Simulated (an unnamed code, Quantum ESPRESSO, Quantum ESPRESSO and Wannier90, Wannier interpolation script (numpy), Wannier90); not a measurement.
**MgCd: spin Hall conductivity from Wannier functions**

How well does MgCd turn a charge current into a spin current?

Program: Quantum ESPRESSO and Wannier90. Level of theory: PBE, plane waves, spinors with spin–orbit coupling; Wannier interpolation. Results are calculated unless marked as measured.

**1. Set-up**

Symmetry: P4/mmm, No. 123, tetragonal system. Conventional cell: a = 3.314 Å, b = 3.314 Å, c = 3.836 Å, α = 90.00°, β = 90.00°, γ = 90.00°. Nearest to Mg lie 8 Cd at 3.03 Å and 4 Mg at 3.31 Å. Nearest to Cd lie 8 Mg at 3.03 Å and 4 Cd at 3.31 Å. Farther neighbours are not listed.

The cell is taken from the Materials Project. The cell comes from a database of computed structures and need not be a phase that has been made.

**2. Self-consistent run**

Without spin–orbit coupling the spin Hall conductivity of a non-magnetic crystal vanishes, so the run uses two-component states. It also sets the energy scale for the windows of the Wannier step.

File scf.in:

```
&control
  calculation = 'scf', prefix = 'w', outdir = './tmp', pseudo_dir = './pseudo'
/
&system
  ibrav = 0, nat = 2, ntyp = 2
  ecutwfc = 87
  occupations = 'smearing', smearing = 'fd', degauss = 0.003675
  nbnd = 45
  noncolin = .true., lspinorb = .true.
/
&electrons
  conv_thr = 1e-09, mixing_beta = 0.4, mixing_mode = 'plain', electron_maxstep = 100
/
CELL_PARAMETERS angstrom
 3.31428776 0.00000000 0.00000000
 0.00000000 3.31428776 0.00000000
 0.00000000 0.00000000 3.83553845
ATOMIC_SPECIES
 Mg 1.0 Mg.upf
 Cd 1.0 Cd.upf
ATOMIC_POSITIONS crystal
 Mg 0.50000000 0.50000000 0.50000000
 Cd 0.00000000 0.00000000 0.00000000
K_POINTS automatic
 6 6 6 0 0 0
```

On the command line:

```sh
$ OMP_NUM_THREADS=1 mpirun -n 2 pw.x -nk 2 -in scf.in > scf.out
```

What it wrote:

```text
[excerpt: banner, timings and solver notes left out]
Program PWSCF v.7.5 starts
     bravais-lattice index     =            0
     lattice parameter (alat)  =       6.2631  a.u.
     unit-cell volume          =     284.3174 (a.u.)^3
     number of atoms/cell      =            2
     number of atomic types    =            2
     number of electrons       =        30.00
     number of Kohn-Sham states=           45
     kinetic-energy cutoff     =      87.0000  Ry
     charge density cutoff     =     348.0000  Ry
     scf convergence threshold =      1.0E-09
     mixing beta               =       0.4000
     number of iterations used =            8  plain     mixing
     Exchange-correlation= PBE
                           (   1   4   3   4   0   0   0)
     Non magnetic calculation with spin-orbit
     celldm(1)=   6.263096  celldm(2)=   0.000000  celldm(3)=   0.000000
     celldm(4)=   0.000000  celldm(5)=   0.000000  celldm(6)=   0.000000
     crystal axes: (cart. coord. in units of alat)
               a(1) = (   1.000000   0.000000   0.000000 )
               a(2) = (   0.000000   1.000000   0.000000 )
               a(3) = (   0.000000   0.000000   1.157274 )
     reciprocal axes: (cart. coord. in units 2 pi/alat)
               b(1) = (  1.000000  0.000000  0.000000 )
               b(2) = (  0.000000  1.000000  0.000000 )
               b(3) = (  0.000000  0.000000  0.864100 )
     PseudoPot. # 1 for Mg read from file:
     ./pseudo/Mg.upf
     Pseudo is Norm-conserving, Zval = 10.0
     Generated using ONCVPSP code by D. R. Hamann
     PseudoPot. # 2 for Cd read from file:
     ./pseudo/Cd.upf
     Pseudo is Norm-conserving + core correction, Zval = 20.0
     Generated using ONCVPSP code by D. R. Hamann
     atomic species   valence    mass     pseudopotential
     Mg               10.00     1.00000     Mg( 1.00)
     Cd               20.00     1.00000     Cd( 1.00)
     16 Sym. Ops., with inversion, found
   Cartesian axes
     site n.     atom                  positions (alat units)
         1        Mg     tau(   1) = (   0.5000000   0.5000000   0.5786369  )
         2        Cd     tau(   2) = (   0.0000000   0.0000000   0.0000000  )
     number of k points=    40  Fermi-Dirac smearing, width (Ry)=  0.0037
                       cart. coord. in units 2pi/alat
        k(    1) = (   0.0000000   0.0000000   0.0000000), wk =   0.0046296
        k(    2) = (   0.0000000   0.0000000   0.1440166), wk =   0.0092593
[... cut ...]
    19.6696  19.6696  20.6343  20.6343  20.6866
          k =-0.5000-0.5000 0.1440 (  3892 PWs)   bands (ev):
   -92.1749 -92.1749 -65.5463 -65.5463 -57.2659 -57.2659 -51.4422 -51.4422
   -51.4333 -51.4333 -32.5113 -32.5113 -32.2244 -32.2244 -32.2217 -32.2217
     1.3629   1.3629   1.4677   1.4677   1.9831   1.9831   2.2199   2.2199
     2.5655   2.5655   9.6631   9.6631   9.8296   9.8296  10.0251  10.0251
    12.3103  12.3103  16.9693  16.9693  17.2151  17.2151  17.2260  17.2260
    17.6312  17.6312  23.4774  23.4774  23.5650
          k =-0.5000-0.5000 0.2880 (  3864 PWs)   bands (ev):
   -92.1746 -92.1746 -65.5463 -65.5463 -57.2658 -57.2658 -51.4424 -51.4424
   -51.4331 -51.4331 -32.5116 -32.5116 -32.2250 -32.2250 -32.2216 -32.2216
     1.3714   1.3714   1.4323   1.4323   1.9206   1.9206   2.3234   2.3234
     2.5641   2.5641  10.5836  10.5836  10.7979  10.7979  10.8086  10.8086
    12.9768  12.9768  14.3513  14.3513  14.7056  14.7056  14.7841  14.7841
    15.6983  15.6983  27.1599  27.1599  27.2369
          k =-0.5000-0.5000-0.4320 (  3888 PWs)   bands (ev):
   -92.1747 -92.1747 -65.5463 -65.5463 -57.2660 -57.2660 -51.4426 -51.4426
   -51.4333 -51.4333 -32.5117 -32.5117 -32.2253 -32.2253 -32.2216 -32.2216
     1.3729   1.3729   1.4093   1.4093   1.8926   1.8926   2.3836   2.3836
     2.5637   2.5637  11.4722  11.4722  11.7870  11.7870  12.0354  12.0354
    12.4616  12.4616  13.2880  13.2880  13.3170  13.3170  14.0738  14.0738
    14.1443  14.1443  30.0229  30.0229  30.0938
     the Fermi energy is    10.8122 ev
!    total energy              =    -469.40762871 Ry
     estimated scf accuracy    <          3.5E-10 Ry
     smearing contrib. (-TS)   =      -0.00065324 Ry
     internal energy E=F+TS    =    -469.40697547 Ry
     The total energy is F=E-TS. E is the sum of the following terms:
     one-electron contribution =    -287.24971383 Ry
     hartree contribution      =     146.32609147 Ry
     xc contribution           =     -64.30493855 Ry
     ewald contribution        =    -264.17841457 Ry
     convergence has been achieved in   9 iterations
     XML data file, charge density, pseudopotentials, collected wavefunctions
     Called by init_run:
     Called by electrons:
     Called by c_bands:
     Called by *egterg:
     Called by h_psi:
                                        0.00s GPU  (     792 calls)
     General routines
     Parallel routines
=------------------------------------------------------------------------------=
   JOB DONE.
=------------------------------------------------------------------------------=
=------------------------------------------------------------------------------=
   JOB DONE.
=------------------------------------------------------------------------------=
```

The job ended after 99 s (2 MPI ranks of Arm Neoverse V1, shared host; 3.3 min of CPU time).

Numbers from this step:

- Fermi energy: 10.81 eV

The run, held to time reversal, converged; its Fermi energy lies at 10.81 eV on this program's zero.

**3. Reference path**

A path that lies mostly off the mesh serves as the test of the interpolation.

File bands.in:

```
&control
  calculation = 'bands', prefix = 'w', outdir = './tmp', pseudo_dir = './pseudo', verbosity = 'low'
/
&system
  ibrav = 0, nat = 2, ntyp = 2
  ecutwfc = 87
  occupations = 'smearing', smearing = 'fd', degauss = 0.003675
  nbnd = 45
  noncolin = .true., lspinorb = .true.
/
&electrons
  conv_thr = 1e-09, mixing_beta = 0.4, mixing_mode = 'plain', electron_maxstep = 100, diago_full_acc = .true.
/
CELL_PARAMETERS angstrom
 3.31428776 0.00000000 0.00000000
 0.00000000 3.31428776 0.00000000
 0.00000000 0.00000000 3.83553845
ATOMIC_SPECIES
 Mg 1.0 Mg.upf
 Cd 1.0 Cd.upf
ATOMIC_POSITIONS crystal
 Mg 0.50000000 0.50000000 0.50000000
 Cd 0.00000000 0.00000000 0.00000000
K_POINTS crystal_b
6
 0.00000000 0.00000000 0.00000000 10
 0.00000000 0.50000000 0.00000000 10
 0.50000000 0.50000000 0.00000000 10
 0.00000000 0.00000000 0.00000000 10
 0.00000000 0.00000000 0.50000000 10
 0.00000000 0.50000000 0.50000000 10
```

On the command line:

```sh
$ OMP_NUM_THREADS=1 mpirun -n 2 pw.x -nk 2 -in bands.in > bands.out
```

What it wrote:

```text
[excerpt: banner, timings and solver notes left out]
[banner, memory and clock lines left out]
     bravais-lattice index     =            0
     lattice parameter (alat)  =       6.2631  a.u.
     unit-cell volume          =     284.3174 (a.u.)^3
     number of atoms/cell      =            2
     number of atomic types    =            2
     number of electrons       =        30.00
     number of Kohn-Sham states=           45
     kinetic-energy cutoff     =      87.0000  Ry
     charge density cutoff     =     348.0000  Ry
     Exchange-correlation= PBE
[...]
k = 0.0000 0.5000 0.4320 (  3888 PWs)   bands (ev):
   -92.1748 -92.1748 -65.5468 -65.5468 -57.2640 -57.2640 -51.4420 -51.4420
   -51.4279 -51.4279 -32.5090 -32.5090 -32.2255 -32.2255 -32.2153 -32.2153
     1.3772   1.3772   1.4651   1.4651   2.1111   2.1111   2.1673   2.1673
     2.4407   2.4407   8.6000   8.6000   8.6585   8.6585   8.8068   8.8068
    10.8587  10.8587  21.4568  21.4568  21.8215  21.8215  22.2664  22.2664
    22.3435  22.3435  22.6816  22.6816  23.2949
     XML data file, pseudopotentials, collected wavefunctions
                                        0.00s GPU  (    1144 calls)
                                        0.00s GPU  (    1144 calls)
```

The job ended after 1.8 min (2 MPI ranks).

**4. States on the Wannier mesh**

This interface needs every point of a uniform mesh, without symmetry, and many empty states for the outer window.

File nscf.in:

```
&control
  calculation = 'nscf', prefix = 'w', outdir = './tmp', pseudo_dir = './pseudo', verbosity = 'low'
/
&system
  ibrav = 0, nat = 2, ntyp = 2
  ecutwfc = 87
  occupations = 'smearing', smearing = 'fd', degauss = 0.003675
  nbnd = 70
  noncolin = .true., lspinorb = .true.
  nosym = .true., noinv = .true.
/
&electrons
  conv_thr = 1e-09, mixing_beta = 0.4, mixing_mode = 'plain', electron_maxstep = 100, diago_full_acc = .true.
/
CELL_PARAMETERS angstrom
 3.31428776 0.00000000 0.00000000
 0.00000000 3.31428776 0.00000000
 0.00000000 0.00000000 3.83553845
ATOMIC_SPECIES
 Mg 1.0 Mg.upf
 Cd 1.0 Cd.upf
ATOMIC_POSITIONS crystal
 Mg 0.50000000 0.50000000 0.50000000
 Cd 0.00000000 0.00000000 0.00000000
K_POINTS crystal
64
 0.0000000000 0.0000000000 0.0000000000 0.01562500
 0.0000000000 0.0000000000 0.2500000000 0.01562500
 0.0000000000 0.0000000000 0.5000000000 0.01562500
 ... (the rest of the uniform mesh)
```

On the command line:

```sh
$ OMP_NUM_THREADS=1 mpirun -n 2 pw.x -nk 2 -in nscf.in > nscf.out
```

What it wrote:

```text
[excerpt: banner, timings and solver notes left out]
[banner, memory and clock lines left out]
     bravais-lattice index     =            0
     lattice parameter (alat)  =       6.2631  a.u.
     unit-cell volume          =     284.3174 (a.u.)^3
     number of atoms/cell      =            2
     number of atomic types    =            2
     number of electrons       =        30.00
     number of Kohn-Sham states=           70
     kinetic-energy cutoff     =      87.0000  Ry
     charge density cutoff     =     348.0000  Ry
[...]
12.9984  12.9984  17.4442  17.4442  17.9651  17.9651  19.2957  19.2957
    21.1471  21.1471  24.0548  24.0548  25.2676  25.2676  26.5606  26.5606
    26.8619  26.8619  28.9391  28.9391  30.0078  30.0078  30.5679  30.5679
    32.3780  32.3780  32.9703  32.9703  34.9169  34.9169  36.7911  36.7911
    37.2991  37.2991  37.4255  37.4255  38.6581  38.6581
     the Fermi energy is    10.9090 ev
     (compare with:    10.8122 eV, computed in scf)
     XML data file, pseudopotentials, collected wavefunctions
                                        0.00s GPU  (    1455 calls)
                                        0.00s GPU  (    1455 calls)
```

Elapsed: 4.8 min, on 2 MPI ranks; 9.6 min of CPU time.

**5. The interface to Wannier90**

Overlaps between neighbouring points give spreads and the position operator; the spin matrices serve the spin current.

File pw2wan.in:

```
&inputpp
  outdir = './tmp', prefix = 'w', seedname = 'w'
  write_mmn = .true., write_amn = .true., write_spn = .true., spn_formatted = .true.
/
```

On the command line:

```sh
$ OMP_NUM_THREADS=1 mpirun -n 2 pw2wannier90.x -in pw2wan.in > pw2wannier90.out
```

What it wrote:

```text
[excerpt: banner, timings and solver notes left out]
[banner, memory and clock lines left out]
     Reading nscf_save data
     ./tmp/w.save/
     IMPORTANT: XC functional enforced from input :
     Exchange-correlation= PBE
                           (   1   4   3   4   0   0   0)
     Any further DFT definition will be discarded
     Please, verify this is what you really want
     Reading collected, re-writing distributed wavefunctions
      Spin CASE ( non-collinear )
  Wannier mode is: standalone
  -----------------
  *** Reading nnkp
  -----------------
[...]
0.500000    0.500000    0.578637  1  1  1    1.000000
[... cut ...]
  *** Compute  A projections
  Number of local k points =       64
  AMN calculated
  ---------------
  *** Compute  M
  ---------------
  Number of local k points =       64
  MMN calculated
  ------------------
  *** Compute  Spin
  ------------------
  Number of local k points =       64
  SPIN calculated
  *** Orbital terms are not computed
  *** SHC terms are not computed
  ----------------
  *** Write bands
  ----------------
  *** Plot info is not printed
  *** Parity info is not printed
  ------------
  *** Stop pp
  ------------
     Internal routines:
     Internal routines:
```

Wall time 48 s (2 MPI ranks); 96 s of CPU time.

**6. Wannier90**

The subspace is chosen for smoothness across the zone with the frozen states kept; with no localisation steps the functions are the projections of the trial orbitals on that subspace.

File w.win:

```
num_wann = 26
num_bands = 54
exclude_bands = 1-16
dis_win_max = 36.16
dis_froz_max = 13.81
dis_num_iter = 40
dis_conv_tol = 1e-7
dis_mix_ratio = 0.8
num_iter = 0
conv_tol = 1e-6
conv_window = 4
num_print_cycles = 50
guiding_centres = true
spinors = true
spn_formatted = true
write_u_matrices = true
begin projections
f=0.500000,0.500000,0.500000:s;p
f=0.000000,0.000000,0.000000:s;p;d
end projections
begin unit_cell_cart
ang
 3.31428776 0.00000000 0.00000000
 0.00000000 3.31428776 0.00000000
 0.00000000 0.00000000 3.83553845
end unit_cell_cart
begin atoms_frac
Mg 0.50000000 0.50000000 0.50000000
Cd 0.00000000 0.00000000 0.00000000
end atoms_frac
mp_grid = 4 4 4
begin kpoints
 0.0000000000 0.0000000000 0.0000000000
 0.0000000000 0.0000000000 0.2500000000
 0.0000000000 0.0000000000 0.5000000000
 ... (the rest of the uniform mesh)
end kpoints
```

On the command line:

```sh
$ OMP_NUM_THREADS=1 mpirun -n 2 wannier90.x w > wannier90.out
```

What it wrote:

```text
[excerpt: banners, tables of k-points and intermediate centres left out]
                                    SYSTEM
                                    ------
                              Lattice Vectors (Ang)
                    a_1     3.314288   0.000000   0.000000
                    a_2     0.000000   3.314288   0.000000
                    a_3     0.000000   0.000000   3.835538
                   Unit Cell Volume:      42.13148  (Ang^3)
                        Reciprocal-Space Vectors (Ang^-1)
                    b_1     1.895788   0.000000   0.000000
                    b_2     0.000000   1.895788   0.000000
                    b_3     0.000000   0.000000   1.638149
 *----------------------------------------------------------------------------*
 |   Site       Fractional Coordinate          Cartesian Coordinate (Ang)     |
 +----------------------------------------------------------------------------+
 | mg   1   0.50000   0.50000   0.50000   |    1.65714   1.65714   1.91777    |
 | cd   1   0.00000   0.00000   0.00000   |    0.00000   0.00000   0.00000    |
 *----------------------------------------------------------------------------*
                                ------------
                                K-POINT GRID
[... cut ...]
  WF centre and spread    8  (  1.657144,  1.657144,  1.917769 )     2.21780943
  WF centre and spread    9  (  0.000000, -0.000000,  0.000000 )     2.26669335
  WF centre and spread   10  ( -0.000000, -0.000000,  0.000000 )     2.26669335
  WF centre and spread   11  ( -0.000000, -0.000000, -0.000000 )     2.44604428
  WF centre and spread   12  ( -0.000000, -0.000000, -0.000000 )     2.44604428
  WF centre and spread   13  ( -0.000000, -0.000000, -0.000000 )     2.30653310
  WF centre and spread   14  ( -0.000000, -0.000000,  0.000000 )     2.30653310
  WF centre and spread   15  (  0.000000,  0.000000,  0.000000 )     2.30653310
  WF centre and spread   16  ( -0.000000,  0.000000,  0.000000 )     2.30653310
  WF centre and spread   17  ( -0.000000,  0.000000, -0.000000 )     0.60066060
  WF centre and spread   18  ( -0.000000,  0.000000, -0.000000 )     0.60066060
  WF centre and spread   19  ( -0.000000,  0.000000, -0.000000 )     0.60298313
  WF centre and spread   20  ( -0.000000,  0.000000, -0.000000 )     0.60298313
  WF centre and spread   21  (  0.000000, -0.000000,  0.000000 )     0.60298313
  WF centre and spread   22  (  0.000000, -0.000000,  0.000000 )     0.60298313
  WF centre and spread   23  ( -0.000000,  0.000000,  0.000000 )     0.59993352
  WF centre and spread   24  ( -0.000000,  0.000000,  0.000000 )     0.59993352
  WF centre and spread   25  (  0.000000, -0.000000, -0.000000 )     0.60622809
  WF centre and spread   26  (  0.000000,  0.000000,  0.000000 )     0.60622809
  Sum of centres and spreads ( 13.257151, 13.257151, 15.342154 )    42.88944657
         Spreads (Ang^2)       Omega I      =    25.517330863
        ================       Omega D      =     0.000169820
                               Omega OD     =    17.371945890
    Final Spread (Ang^2)       Omega Total  =    42.889446574
 Writing checkpoint file w.chk... done
 *---------------------------------------------------------------------------*
 |                               PLOTTING                                    |
 *---------------------------------------------------------------------------*
 *===========================================================================*
 *===========================================================================*
 All done: wannier90 exiting
```

Wannier90's subspace iteration was stopped at its cap, which is common practice; the check of the interpolation is the first test of the model.

Numbers from this step:

| Item | Value |
| --- | --- |
| gauge-invariant spread | 25.52 Å² |
| diagonal spread | 1.70e-4 Å² |
| off-diagonal spread | 17.37 Å² |
| total spread | 42.89 Å² |

[end of part 1 of 2]

[Logs and program files are shortened in this print: banners, set-up blocks, solver, clock and traceback lines can be left out without a mark of their own.]

[Logs are printed without paths, hosts, clocks, repeated set-up lines and the standing remarks that a program may print on its own settings, such as how far it seeks lower states.]

[Hosts, paths, dates, database ids (printed as entryN), source tags and the programs' standing remarks are cut or masked in the printed files.]

[Where a cell is said to come from a database of computed structures, the database is the Materials Project.]

[Lattice constants of own cells that a recipe calls measured were typed without a cited source.]
